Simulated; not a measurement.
**Cost against accuracy in the optics of C**

How far do the settings move the optical read-outs of C?

Method: DFT, PBE, plane-wave PAW, default files, scalar-relativistic, independent-particle optical response without local fields.

## (1) The starting structure

The cell holds 2 atoms: 2 C. Its edges and angles: a = 2.470 Å, b = 2.470 Å, c = 23.868 Å, α = 90.0°, β = 90.0°, γ = 60.0°. It derives from C. One layer cut from layered C. Vacuum lies along c. The height across the vacuum is the one that the program set for its solve, not the one typed.

Structure file:

```cif
data_structure
_symmetry_space_group_name_H-M 'P 1'
_symmetry_Int_Tables_number 1
_cell_length_a 2.4700
_cell_length_b 2.4700
_cell_length_c 23.8679
_cell_angle_alpha 90.000
_cell_angle_beta 90.000
_cell_angle_gamma 60.000
_cell_volume 126.11
loop_
_atom_site_label
_atom_site_type_symbol
_atom_site_fract_x
_atom_site_fract_y
_atom_site_fract_z
_atom_site_occupancy
C1 C 0.00000 0.00000 0.33518 1
C2 C 0.66667 0.66667 0.33660 1
```

## (2) Relaxation

The structure was built or cut out here, so it is relaxed before any spectrum is computed.

This step: DFT, PBE, plane-wave PAW, default files, scalar-relativistic, relaxation.

input.yaml

```yaml
crystal:
  lattice:
    - [2.47, 0.0, 0.0]
    - [1.235, 2.13908275, 0.0]
    - [0.0, 0.0, 16.03395]
  atoms:
    - { symbol: C, position: [0.0, 0.0, 0.49894131] }
    - { symbol: C, position: [0.66666667, 0.66666667, 0.50105869] }
  periodic: [true, true, false]
kpoints:
  mp_grid: { grid: [10, 10, 1] }
scf:
  occupations: { method: fermi_dirac, width: 0.05 }
hamiltonian:
  xc: pbe
  pseudopotentials: { kind: paw }
output:
  forces: true
  stress: true
relax:
  f_tol: 0.02
  max_steps: 50
  cell: {}
```

On the command line:

```
$ dft run input.yaml --threads 4 --pin off --max-ram 8192MiB --backend cpu --events-out ev --progress --plain --runs-dir out
```

Numbers of over 12 decimals in the logs are rounded to 6 here.

The log of the run:

```text
[...]
--- Relaxed structure (4 steps of the walk, 4 accepted, 1 SCFs on fresh bases) ---
  F+E_penalty+E_count = -501.88982847 eV   max|allowed force component| = 1.217e-4 eV/Å   (the final SCF, on the basis selected at the relaxed cell)
  cell:  # Å, volume = 125.7437 Å³
    - [2.466441, 0.0, 0]
    - [1.233220, 2.136001, 0]
    - [0, 0, 23.867900]
  atoms:
    - { symbol: C, position: [-5.887036584750134e-17, -1.503427026299576e-17, 0.335890] }
    - { symbol: C, position: [0.666667, 0.666667, 0.335889] }
[key lines of the parts left out:]
SCF converged after 4 iterations
Free energy (F): -501.889828 eV
Fermi energy:    -4.253787 eV
P = ½ c Tr σ = -0.0171 N/m
```

It took 1.4 s on 4 threads of Arm Neoverse V2, shared host; peak memory 0.32 GiB.

With the open boundary the program solves in a cell lengthened to 23.9 Å along the normal; volumes below are of that cell.

Relaxation path:

| step | energy less that of the first step (eV) | largest force component (eV/Å) | volume (Å³) |
| --- | --- | --- | --- |
| 1 | 0.0000 | 0.5715 | 126.11 |
| 2 | -0.0088 | 0.1869 | 126.01 |
| 3 | -0.0102 | 0.0024 | 125.54 |
| 4 | -0.0102 | 0.0001 | 125.74 |
| 5* | -0.0100 | 0.0001 | 125.74 |

Relaxation steps marked * repeat the geometry before them on a plane-wave basis chosen anew for their cell, so energy and pressure can jump there.

Forces are held to the 12 operations that the run works with; a distortion that breaks them can't arise in this run.

| cell as run | before | after | change |
| --- | --- | --- | --- |
| a (Å) | 2.470 | 2.466 | -0.1 % |
| b (Å) | 2.470 | 2.466 | -0.1 % |

The atoms that moved most (Å, along periodic axes as changes of fractional coordinates times the final cell, across vacuum about the mean position):

| atom | dx | dy | dz | length |
| --- | --- | --- | --- | --- |
| C1 | 0.000 | 0.000 | 0.017 | 0.017 |
| C2 | 0.000 | 0.000 | -0.017 | 0.017 |

The relaxed structure:

```
C
1.0
     2.46644    0.00000    0.00000
     1.23322    2.13600    0.00000
     0.00000    0.00000   23.86790
C
2
Cartesian
  0.0000 0.0000 8.0170
  2.4664 1.4240 8.0170
```

The relaxation ends with a largest force component of 1.2e-4 eV/Å.

## (3) Spectrum

The spectrum is a sum over vertical transitions between filled and empty bands at the fixed density, so many empty bands are needed.

This step: DFT, PBE, plane-wave PAW, default files, scalar-relativistic, independent-particle optical response without local fields.

input.yaml

```yaml
crystal:
  lattice:
    - [2.4664409837, 0.0, 0.0]
    - [1.2332204918, 2.1360005488, 0.0]
    - [0.0, 0.0, 15.0]
  atoms:
    - { symbol: C, position: [0.0, 0.0, 0.5000002411] }
    - { symbol: C, position: [0.6666666667, 0.6666666667, 0.4999997589] }
kpoints:
  mp_grid: { grid: [14, 14, 1] }
scf:
  occupations: { method: fermi_dirac, width: 0.05 }
hamiltonian:
  xc: pbe
  pseudopotentials: { kind: paw }
output:
  optics:
    e_range: [0, 15]
    de: 0.05
    sigma: 0.1
    drude_damping: 0.1
    nscf_kmesh: { grid: [36, 36, 1] }
    bands: { spectra_wanted_up_to: 15 }
```

The log of the run:

```text
[...]
Crystal: 2 atoms, lattice volume = 79.025 Å³
Basis set: ecut = 420 eV, 1485 PW (Γ)
Bands: 8, of which v1, the nominal top of the filled ones, is band 4 counted from 1 (3 counted from 0)
[...]
k-points: 24 of 196
[...]
SCF 1 converged in 7 iterations: F = -501.885838 eV  dr2 = 2.64e-12
[...]
SCF converged after 7 iterations
Free energy (F): -501.885838 eV
[...]
Fermi energy:    -1.740105 eV
[...]
(head of the table of spectra)
# intraband_term = drude
# n_periodic_directions = 2
# eps1_interband_at_0(xx yy zz xy xz yz) = 25.197308 25.197308 1.367273 0.000000 0.000000 0.000000
# eps1_interband_at_0_completed(xx yy zz) = 25.207291 25.207291 1.394675
# k_sum = mesh_cells
# eps2_relative_error = 0.0006
# drude_weight_relative_error = 0.0013
# eps1_interband_at_0_relative_error = 0.0037
# f_sum_interband_n_eff(xx yy zz) = 6.523707 6.523707 5.060939
# f_sum_interband_n_eff_momentum_only(xx yy zz) = 7.230361 7.230361 6.155015
# fermi_ev = -1.729592
# fermi_mp_grid = 36 36 1
# fermi_mp_shift = 0 0 0
# occupation_method = fermi_dirac
# smearing_width_ev = 5e-2
# drude_damping_ev = 1e-1
# drude_plasma_energy_squared_ev2(xx yy zz xy xz yz) = 0.266320 0.266320 0.000000 0.000000 0.000000 0.000000
# drude_plasma_energy_ev(xx yy zz) = 0.516062 0.516062 0.000000
# f_sum_intraband_n_eff(xx yy zz) = 0.015263 0.015263 0.000000
# f_sum_n_eff(xx yy zz) = 6.538971 6.538971 5.060939 of n_electrons = 8.000000
```

It took 11 s on 4 threads; peak memory 0.91 GiB.

This step gave:

```
strongest absorbance peak                           : 13.80 eV
peak absorbance                                     : 22.71 %
bands summed                                        : 23
spectra valid up to                                 : 18.32 eV
program's estimate of the k-sum error in Im epsilon : 0.06 %
electrons in the f-sum                              : 6.539
```

The absorbance of the free sheet, E ∥ x or y has structure finer than the step of the table below, so its rows give means over 0.5 eV, whole bins alone (the curve runs from 0.3 to 15 eV). Peaks (eV: height): 4.05: 12.2, 13.80: 22.7.

The absorbance of the free sheet, E ∥ x or y by photon energy; means over each step:

| photon energy (eV) | absorbance of the free sheet, E ∥ x or y (%) |
| --- | --- |
| 1.0 | 2.41 |
| 1.5 | 2.57 |
| 2.0 | 2.86 |
| 2.5 | 3.33 |
| 3.0 | 4.12 |
| 3.5 | 5.71 |
| 4.0 | 9.78 |
| 4.5 | 5.39 |
| 5.0 | 3.13 |
| 5.5 | 2.08 |
| 6.0 | 1.46 |
| 6.5 | 1.06 |
| 7.0 | 0.795 |
| 7.5 | 0.606 |
| 8.0 | 0.469 |
| 8.5 | 0.367 |
| 9.0 | 0.291 |
| 9.5 | 0.233 |
| 10.0 | 0.189 |
| 10.5 | 0.204 |
| 11.0 | 0.677 |
| 11.5 | 5.59 |
| 12.0 | 7.91 |
| 12.5 | 9.63 |
| 13.0 | 11.4 |
| 13.5 | 16.0 |
| 14.0 | 17.9 |
| 14.5 | 12.5 |

## (4) Sum at the mesh points, 35×35×1

Without k·p interpolation the sum runs over the mesh points alone, as most programs do it; it is cheaper and noisier.

Changes to input.yaml since step 3:

```diff
@@ -21,3 +21,4 @@
     drude_damping: 0.1
-    nscf_kmesh: { grid: [36, 36, 1] }
+    nscf_kmesh: { grid: [35, 35, 1] }
+    kdotp_interpolation: "off"
     bands: { spectra_wanted_up_to: 15 }
```

The log of the run:

```text
[...]
Crystal: 2 atoms, lattice volume = 79.025 Å³
Basis set: ecut = 420 eV, 1485 PW (Γ)
Bands: 8, of which v1, the nominal top of the filled ones, is band 4 counted from 1 (3 counted from 0)
[...]
k-points: 24 of 196
[...]
SCF 1 converged in 7 iterations: F = -501.885838 eV  dr2 = 2.64e-12
[...]
SCF converged after 7 iterations
Free energy (F): -501.885838 eV
[...]
Fermi energy:    -1.740105 eV
[...]
(head of the table of spectra)
# eps_inf(xx yy zz) = 9.673626 9.673626 1.394711
# eps_inf_bands = all
# eps_inf_summed_bands(xx yy zz) = 9.663635 9.663635 1.367166
# eps_inf_completed(xx yy zz) = 9.673626 9.673626 1.394711
# k_sum = mesh_points (output.optics.kdotp_interpolation: off)
# eps_inf_error_estimate = unknown
# f_sum_n_eff(xx yy zz) = 6.524066 6.524066 5.055251 of n_electrons = 8.000000
# f_sum_n_eff_momentum_only(xx yy zz) = 7.237281 7.237281 6.150659
# n_bands = 23
# n_bands_set_by = photon_energy
# valid_up_to_ev = 18.877093
# evaluated_top_ev = 49.400000
# all_electron_strengths = true
# band_completion = completed
# lanczos_steps = 7
# wanted_up_to_ev = 15.000000
```

Run time: 3.7 s. Hardware: 4 threads; peak memory 0.41 GiB.

This step gave:

```
static polarisability along x : 10.35 Å
least direct gap on the mesh  : 0.5127 eV
spectra valid up to           : 18.88 eV
electrons in the f-sum        : 6.524
```

The sum runs over mesh points 0.08 Å⁻¹ apart with no interpolation, so peaks are partly noise of the mesh and static values carry its error.

The absorbance of the free sheet has structure finer than the step of the table below, so its rows give means over 0.5 eV, whole bins alone (the curve runs from 0.3 to 15 eV). Peaks (eV: height): base run 4.05: 12.2, 13.80: 22.7; sum at the mesh points, 35×35×1 0.50: 8.66, 3.80: 13.0, 4.05: 12.3, 12.00: 9.77, 12.35: 11.2, 13.80: 22.9, 14.30: 18.2.

The runs together. The absorbance of the free sheet by photon energy; means over each step:

| photon energy (eV) | base run (%) | sum at the mesh points, 35×35×1 (%) |
| --- | --- | --- |
| 1.0 | 2.41 | 1.33 |
| 1.5 | 2.57 | 2.55 |
| 2.0 | 2.86 | 3.44 |
| 2.5 | 3.33 | 2.65 |
| 3.0 | 4.12 | 5.30 |
| 3.5 | 5.71 | 4.16 |
| 4.0 | 9.78 | 10.3 |
| 4.5 | 5.39 | 5.34 |
| 5.0 | 3.13 | 3.29 |
| 5.5 | 2.08 | 1.83 |
| 6.0 | 1.46 | 1.68 |
| 6.5 | 1.06 | 1.04 |
| 7.0 | 0.795 | 0.820 |
| 7.5 | 0.606 | 0.440 |
| 8.0 | 0.469 | 0.548 |
| 8.5 | 0.367 | 0.356 |
| 9.0 | 0.291 | 0.330 |
| 9.5 | 0.233 | 0.198 |
| 10.0 | 0.189 | 0.186 |
| 10.5 | 0.204 | 0.163 |
| 11.0 | 0.677 | 0.660 |
| 11.5 | 5.59 | 5.55 |
| 12.0 | 7.91 | 7.69 |
| 12.5 | 9.63 | 9.93 |
| 13.0 | 11.4 | 11.3 |
| 13.5 | 16.0 | 16.1 |
| 14.0 | 17.9 | 17.4 |
| 14.5 | 12.5 | 11.9 |

## (5) Norm-conserving files

Against step 3, at the same geometry, the potentials and the cutoff change.

Another family of potentials for the same physics.

This step: DFT, PBE, plane waves, norm-conserving files, scalar-relativistic, independent-particle optical response without local fields.

input.yaml, the sections that differ from step 4:

```yaml
hamiltonian:
  xc: pbe
  pseudopotentials: { kind: nc }
output:
  optics:
    e_range: [0, 15]
    de: 0.05
    sigma: 0.1
    drude_damping: 0.1
    nscf_kmesh: { grid: [36, 36, 1] }
    bands: { spectra_wanted_up_to: 15 }
# crystal, kpoints, scf: as in step 4
```

The cutoff isn't typed and follows the default for these files.

The log of the run:

```text
[...]
Crystal: 2 atoms, lattice volume = 79.025 Å³
Basis set: ecut = 1115.666836 eV, 6729 PW (Γ)
Bands: 8, of which v1, the nominal top of the filled ones, is band 4 counted from 1 (3 counted from 0)
[...]
k-points: 24 of 196
[...]
SCF 1 converged in 6 iterations: F = -328.092828 eV  dr2 = 4.04e-9
[...]
SCF converged after 6 iterations
Free energy (F): -328.092828 eV
[...]
Fermi energy:    -1.732787 eV
[...]
(head of the table of spectra)
# intraband_term = drude
# n_periodic_directions = 2
[...]
# eps1_interband_at_0_completed(xx yy zz) = 25.209312 25.209312 1.394896
# k_sum = mesh_cells
# eps2_relative_error = 0.0006
# drude_weight_relative_error = 0.0013
# eps1_interband_at_0_relative_error = 0.0037
# f_sum_interband_n_eff(xx yy zz) = 6.463758 6.463758 5.062277
# f_sum_interband_n_eff_momentum_only(xx yy zz) = 7.229242 7.229242 5.942378
# fermi_ev = -1.722272
# fermi_mp_grid = 36 36 1
# fermi_mp_shift = 0 0 0
# occupation_method = fermi_dirac
# smearing_width_ev = 5e-2
# drude_damping_ev = 1e-1
[...]
# drude_plasma_energy_ev(xx yy zz) = 0.516100 0.516100 0.000000
# f_sum_intraband_n_eff(xx yy zz) = 0.015266 0.015266 0.000000
# f_sum_n_eff(xx yy zz) = 6.479024 6.479024 5.062277 of n_electrons = 8.000000
```

The job ended after 23 s (4 threads; peak memory 1.4 GiB; 89 s of CPU time).

Read-outs, printed or worked out from the files:

| Item | Value |
| --- | --- |
| strongest absorbance peak | 13.79 eV |
| peak absorbance | 22.62 % |
| spectra valid up to | 18.34 eV |
| electrons in the f-sum | 6.479 |

The absorbance of the free sheet has structure finer than the step of the table below, so its rows give means over 0.5 eV, whole bins alone (the curve runs from 0.3 to 15 eV). Peaks (eV: height): base run 4.05: 12.2, 13.80: 22.7; norm-conserving files 4.05: 12.2, 13.80: 22.6.

The runs together. Absorbance of the free sheet against photon energy; means over each step:

| photon energy (eV) | base run (%) | norm-conserving files (%) |
| --- | --- | --- |
| 1.0 | 2.41 | 2.41 |
| 1.5 | 2.57 | 2.57 |
| 2.0 | 2.86 | 2.87 |
| 2.5 | 3.33 | 3.34 |
| 3.0 | 4.12 | 4.13 |
| 3.5 | 5.71 | 5.74 |
| 4.0 | 9.78 | 9.80 |
| 4.5 | 5.39 | 5.36 |
| 5.0 | 3.13 | 3.12 |
| 5.5 | 2.08 | 2.07 |
| 6.0 | 1.46 | 1.46 |
| 6.5 | 1.06 | 1.06 |
| 7.0 | 0.795 | 0.793 |
| 7.5 | 0.606 | 0.604 |
| 8.0 | 0.469 | 0.468 |
| 8.5 | 0.367 | 0.367 |
| 9.0 | 0.291 | 0.291 |
| 9.5 | 0.233 | 0.233 |
| 10.0 | 0.189 | 0.189 |
| 10.5 | 0.204 | 0.207 |
| 11.0 | 0.677 | 0.686 |
| 11.5 | 5.59 | 5.60 |
| 12.0 | 7.91 | 7.91 |
| 12.5 | 9.63 | 9.61 |
| 13.0 | 11.4 | 11.4 |
| 13.5 | 16.0 | 16.0 |
| 14.0 | 17.9 | 17.7 |
| 14.5 | 12.5 | 12.4 |

The strongest peak stays at 13.8 eV, at 2.0 times the base run's time.

## (6) Summary of results

```yaml
strongest_absorbance_peak: 13.8 eV
peak_absorbance: 22.7 %
```

In the base run the highest peak of the absorbance, the carriers’ rise at the lowest energies apart, is 22.7 % of normally incident light, at 13.80 eV (E ∥ x, up to 15 eV). The carriers' damping of 0.1 eV is typed, not computed; it shapes the response at the lowest energies. In the base run the cell is 15.0 Å high, and the in-plane polarisability is (ε − 1) times that height over 4π; a run in another cell uses its own height. The bands touch at points that the ground state's mesh misses, so this is a semimetal, and its carriers come from the smearing. The Fermi-Dirac width of 0.05 eV acts as an electron temperature of 580 K in the carriers' term.

[Logs are printed without paths, hosts, clocks, repeated set-up lines and the standing remarks that a program may print on its own settings, such as how far it seeks lower states.]

[Hosts, paths, dates, database ids (printed as entryN), source tags and the programs' standing remarks are cut or masked in the printed files.]
